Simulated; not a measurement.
# Mg_Ga in GaN (F-43m), charge +1

One charge state (+1) of a substitutional impurity in GaN (F-43m), run in a cell of 54 host atoms with 1 Ga taken out and 1 Mg put in.

Calculated with an electronic-structure code; plane-wave PAW DFT, r2SCAN and HSE06; relaxation and single points of a defect supercell at fixed charge in a uniform background.

Most raw output is cut from this account.

### Step 1. The structure

The cell holds 54 atoms: 26 Ga, 27 N and 1 Mg. Its edges and angles: a = 9.542 Å, b = 9.542 Å, c = 9.542 Å, α = 60.0°, β = 60.0°, γ = 60.0°. It derives from GaN (space group F-43m). Nearest the centre at fractional (0.333, 0.667, 0.667): Mg35 at 0.00 Å, N36 at 1.95 Å, N34 at 1.95 Å, N30 at 1.95 Å, N18 at 1.95 Å, Ga5 at 3.18 Å, Ga13 at 3.18 Å, Ga17 at 3.18 Å. The cell carries charge +1.

Coordinates:

```xyz
54
Lattice="0.0000 6.7473 6.7473 6.7473 0.0000 6.7473 6.7473 6.7473 0.0000" Properties=species:S:1:pos:R:3 pbc="T T T"
Ga    0.0000    0.0000    0.0000
N     1.1245    1.1245    1.1245
Ga    2.2491    2.2491    0.0000
N     3.3736    3.3736    1.1245
Ga    4.4982    4.4982    0.0000
N     5.6227    5.6227    1.1245
Ga    2.2491    0.0000    2.2491
N     3.3736    1.1245    3.3736
Ga    4.4981    2.2491    2.2491
N     5.6228    3.3736    3.3736
Ga    6.7473    4.4982    2.2491
N     7.8719    5.6227    3.3736
Ga    4.4982    0.0000    4.4982
N     5.6227    1.1245    5.6227
Ga    6.7473    2.2491    4.4982
N     7.8719    3.3736    5.6227
Ga    8.9964    4.4982    4.4982
N    10.1209    5.6227    5.6227
Ga    0.0000    2.2491    2.2491
N     1.1245    3.3736    3.3736
Ga    2.2491    4.4981    2.2491
N     3.3736    5.6228    3.3736
Ga    4.4982    6.7473    2.2491
N     5.6227    7.8719    3.3736
Ga    2.2491    2.2491    4.4981
N     3.3736    3.3736    5.6228
Ga    4.4981    4.4981    4.4981
N     5.6228    5.6228    5.6228
Ga    6.7473    6.7473    4.4981
N     7.8719    7.8719    5.6228
Ga    4.4982    2.2491    6.7473
N     5.6227    3.3736    7.8719
Ga    6.7473    4.4981    6.7473
N     7.8719    5.6228    7.8719
Mg    8.9964    6.7473    6.7473
N    10.1209    7.8719    7.8719
Ga    0.0000    4.4982    4.4982
N     1.1245    5.6227    5.6227
Ga    2.2491    6.7473    4.4982
N     3.3736    7.8719    5.6227
Ga    4.4982    8.9964    4.4982
N     5.6227   10.1209    5.6227
Ga    2.2491    4.4982    6.7473
N     3.3736    5.6227    7.8719
Ga    4.4981    6.7473    6.7473
N     5.6228    7.8719    7.8719
Ga    6.7473    8.9964    6.7473
N     7.8719   10.1209    7.8719
Ga    4.4982    4.4982    8.9964
N     5.6227    5.6227   10.1209
Ga    6.7473    6.7473    8.9964
N     7.8719    7.8719   10.1209
Ga    8.9964    8.9964    8.9964
N    10.1209   10.1209   10.1209
```

Screening for the image-charge correction: ε∞ = 6.00, ε0 = 10.56, computed on the host (DFPT, PBEsol).

The cell's shortest repeat is 9.5 Å.

### Step 2. Geometry, r2SCAN

Each atom starts 0.05 Å or so off its site in a random direction: a symmetric start keeps its symmetry, and would miss off-centre moves and Jahn–Teller distortions. Forces are taken on a 2×2×2 shifted mesh. The cell holds 1 electron fewer than the neutral one, with a uniform background that keeps it neutral on the whole.

A first try with fixed occupations did not converge (99 cycles in all, 7.1 s). This run has a Fermi–Dirac width of 0.01 eV.

qp1.relax_smeared/input.yaml reads:

```yaml
crystal:
  lattice:
    - [0.0, 2.24909695, 2.24909695]
    - [2.24909695, 0.0, 2.24909695]
    - [2.24909695, 2.24909695, 0.0]
  atoms:
    - { symbol: Ga, position: [0.0, 0.0, 0.0] }
    - { symbol: "N", position: [0.25, 0.25, 0.25] }
  supercell: [3, 3, 3]
  defects: [{ substitution: { at: 34, symbol: Mg } }]
total_charge: 1
basis:
  ecutwfc: 500
  xc_grid: 2
hamiltonian:
  xc: r2scan
  pseudopotentials: { kind: paw, paw: { folder: soft_1 } }
kpoints:
  mp_grid: { grid: [2, 2, 2], shift: [0.5, 0.5, 0.5] }
scf:
  occupations: { method: fermi_dirac, width: 0.01 }
  max_iter: 80
output:
  forces: true
  charged_corrections:
    epsilon: 6.0
    static_epsilon: 10.56
    defect_position: [0.333333, 0.666667, 0.666667]
relax:
  f_tol: 0.02
  max_steps: 60
  random_displacement: { amplitude: 0.05, seed: 9602 }
checkpoint:
  write: "../qp1.relax_smeared.run"
  compress: false
  write_wavefunctions: true
  write_every: 100000
```

Started as:

```console
$ dft run input.yaml --threads 32 --pin off --max-ram 84787MiB --backend cuda --events-out ev --progress --plain --runs-dir out --max-vram 78GiB
```

Run time: 6.5 s. Hardware: 1 × NVIDIA GB200 with 32 threads of Arm Neoverse V2, shared host; peak memory 2.4 GiB; 24 s of CPU time.

The steps of the relaxation:

| step | energy less that of the first step (eV) | largest force component (eV/Å) |
| --- | --- | --- |
| 1 | 0.0000 | 1.6246 |
| 2 | -1.0240 | 0.8757 |
| 3 | -1.3585 | 0.0783 |
| 4 | -1.3600 | 0.0178 |

The atoms that moved most (Å, from the sites as typed, ahead of the random displacement, the mean shift of all atoms taken out):

| atom | dx | dy | dz | length |
| --- | --- | --- | --- | --- |
| N18 | 0.050 | -0.056 | -0.056 | 0.094 |
| N34 | -0.056 | -0.056 | 0.049 | 0.093 |
| N30 | -0.055 | 0.049 | -0.055 | 0.092 |
| N36 | 0.039 | 0.039 | 0.039 | 0.068 |
| Ga31 | -0.004 | -0.004 | 0.015 | 0.016 |
| Ga53 | 0.015 | -0.004 | -0.004 | 0.016 |
| Ga23 | -0.004 | 0.015 | -0.003 | 0.016 |
| Ga29 | 0.001 | 0.008 | 0.001 | 0.009 |

The largest force component ends at 0.0178 eV/Å, within the tolerance of 0.02 eV/Å. The energy fell by 1.36 eV, counted from the randomly displaced start.

Neighbours of Mg35 at the end:

| atom | distance (Å) |
| --- | --- |
| N36 | 2.014 |
| N18 | 2.040 |
| N30 | 2.042 |
| N34 | 2.042 |
| Ga23 | 3.173 |
| Ga31 | 3.173 |
| Ga5 | 3.175 |
| Ga53 | 3.175 |
| Ga13 | 3.176 |
| Ga21 | 3.176 |
| Ga25 | 3.178 |
| Ga51 | 3.178 |
| Ga47 | 3.179 |
| Ga17 | 3.179 |
| Ga33 | 3.181 |
| Ga29 | 3.182 |

### Step 3. Single point on the relaxed structure

This run also reports how far each state near the gap is spread.

qp1.semi/input.yaml reads:

```yaml
crystal:
  checkpoint: "../qp1.relax_smeared.run"
  host: checkpoint
total_charge: 1
basis:
  ecutwfc: 500
  xc_grid: 2
hamiltonian:
  xc: r2scan
  pseudopotentials: { kind: paw, paw: { folder: soft_1 } }
kpoints:
  mp_grid: { grid: [2, 2, 2], shift: [0.5, 0.5, 0.5] }
scf:
  occupations: { method: fermi_dirac, width: 0.01 }
  max_iter: 80
output:
  forces: true
  charged_corrections:
    epsilon: 6.0
    static_epsilon: 10.56
    defect_position: [0.333333, 0.666667, 0.666667]
  eigenvalues: true
  eigenstates: { localisation: true }
checkpoint:
  read: "../qp1.relax_smeared.run"
  write: "../qp1.semi.run"
  compress: false
  write_wavefunctions: false
  write_every: 100000
```

Elapsed: 2.1 s, on 1 × NVIDIA GB200 with 32 threads; peak memory 1.6 GiB; 15 s of CPU time.

From eigenstates.tsv, first k-point; energies on the run's zero. The participation number counts the atoms that a state is spread over, of 54; bands count from 0.

| spin | band | energy (eV) | occupation | participation | largest share on | share |
| --- | --- | --- | --- | --- | --- | --- |
| both | 234 | 8.523 | 2.00 | 31.3 | N18 | 0.05 |
| both | 235 | 8.627 | 2.00 | 26.7 | N28 | 0.06 |
| both | 236 | 8.627 | 2.00 | 26.7 | N16 | 0.08 |
| both | 237 | 8.730 | 2.00 | 7.2 | N36 | 0.33 |
| both | 238 | 8.842 | 2.00 | 23.0 | N18 | 0.12 |
| both | 239 | 8.842 | 2.00 | 23.0 | N30 | 0.13 |
| both | 240 | 9.249 | 0.00 | 30.4 | N18 | 0.08 |
| both | 241 | 9.250 | 0.00 | 30.4 | N30 | 0.08 |
| both | 242 | 12.213 | 0.00 | 52.8 | N2 | 0.02 |
| both | 243 | 13.960 | 0.00 | 52.8 | Ga37 | 0.03 |
| both | 244 | 14.040 | 0.00 | 50.0 | Ga11 | 0.03 |

### Step 4. Single point, HSE06

Exact exchange opens the gap and lessens the self-interaction that spreads bound carriers; this run is a single point, since a relaxation would cost many times more. This run also reports how far each state near the gap is spread.

qp1.hybm/input.yaml, as its differences from qp1.semi/input.yaml of step 3:

```diff
@@ -5,6 +5,6 @@
 basis:
-  ecutwfc: 500
+  ecutwfc: 420
   xc_grid: 2
 hamiltonian:
-  xc: r2scan
+  xc: hse06
   pseudopotentials: { kind: paw, paw: { folder: soft_1 } }
@@ -24,4 +24,3 @@
 checkpoint:
-  read: "../qp1.relax_smeared.run"
-  write: "../qp1.semi.run"
+  write: "../qp1.hybm.run"
   compress: false
```

It took 33 s on 1 × NVIDIA GB200 with 32 threads; peak memory 3.3 GiB; 2.3 min of CPU time.

Under HSE06 at a 2×2×2 shifted mesh the largest force component on this structure is 0.08 eV/Å.

From the caveats of place-levels on the HSE06 run of this state at a 2×2×2 shifted mesh, each cut to its opening words:

- charge +1: how wide its charge is, is not read beside other atoms or cores, and a band state would take no correction
- charge +1: flagged: filled band counts differ across k points

### Step 5. What came out

```json
{
 "charge": "+1",
 "total moment": "none, the run has no spin polarisation",
 "energy over the lowest state of this charge, uncorrected": "0.10 eV",
 "energy gained in the first finished relaxation of this state as set up": "1.36 eV, from the randomly displaced start",
 "largest displacement from the ideal sites (r2SCAN)": "0.09 Å",
 "neighbours of Mg35 (r2SCAN)": "N 2.01, N 2.04, N 2.04, N 2.04, Ga 3.17, Ga 3.17, Ga 3.18, Ga 3.18, Ga 3.18, Ga 3.18, Ga 3.18, Ga 3.18, Ga 3.18, Ga 3.18 Å",
 "move of Mg35 off its site": "0.00 Å",
 "states at the filling edge (r2SCAN, 2×2×2 shifted mesh)": "filled in part",
 "states at the filling edge (HSE06, 2×2×2 shifted mesh)": "filled in part"
}
```

At charge +1 the cell relaxes by 1.36 eV from its start (a figure that depends in part on that start) in its first finished relaxation; after the last one (r2SCAN) atoms stand up to 0.09 Å from the ideal sites. place-levels (HSE06) holds charge +1 at 2 μB (lowest) and 0 μB (0.04 eV over the lowest), and puts (+1/0) at -0.13 eV (with band filling) above the valence top, with a gap of 3.00 eV. Another run of this charge, with another spin or start, lies 0.10 eV lower under HSE06 at a 2×2×2 shifted mesh, a margin that sampling or further relaxation can turn. The energy fell by 1.360 eV from the randomly displaced start; against the sites as typed, N18 ends farthest off, by 0.09 Å, once the mean shift is taken out. Under r2SCAN at a 2×2×2 shifted mesh, some levels at the filling edge are filled in part, under a smearing of 0.01 eV. Under r2SCAN at a 2×2×2 shifted mesh, the place-levels run that reads this state adds a band-filling term of -0.20 eV, which it does where it finds carriers beyond a band edge of the host. Under HSE06 at a 2×2×2 shifted mesh, some levels at the filling edge are filled in part, under a smearing of 0.01 eV. Fixed occupations did not converge here, and a width of 0.01 eV did. Keep in mind (r2SCAN results): r2SCAN makes the gap too small and tends to spread out bound carriers.

[Logs are printed without paths, hosts, clocks, repeated set-up lines and the standing remarks that a program may print on its own settings, such as how far it seeks lower states.]

[Hosts, paths, dates, database ids (printed as entryN), source tags and the programs' standing remarks are cut or masked in the printed files.]

[A defect's name tells the site on which it was built; relaxed atoms can leave that site.]

[For some hosts the program warned that the k-mesh of the response run may be too coarse for force constants and the static dielectric constant; such warnings are not shown here.]
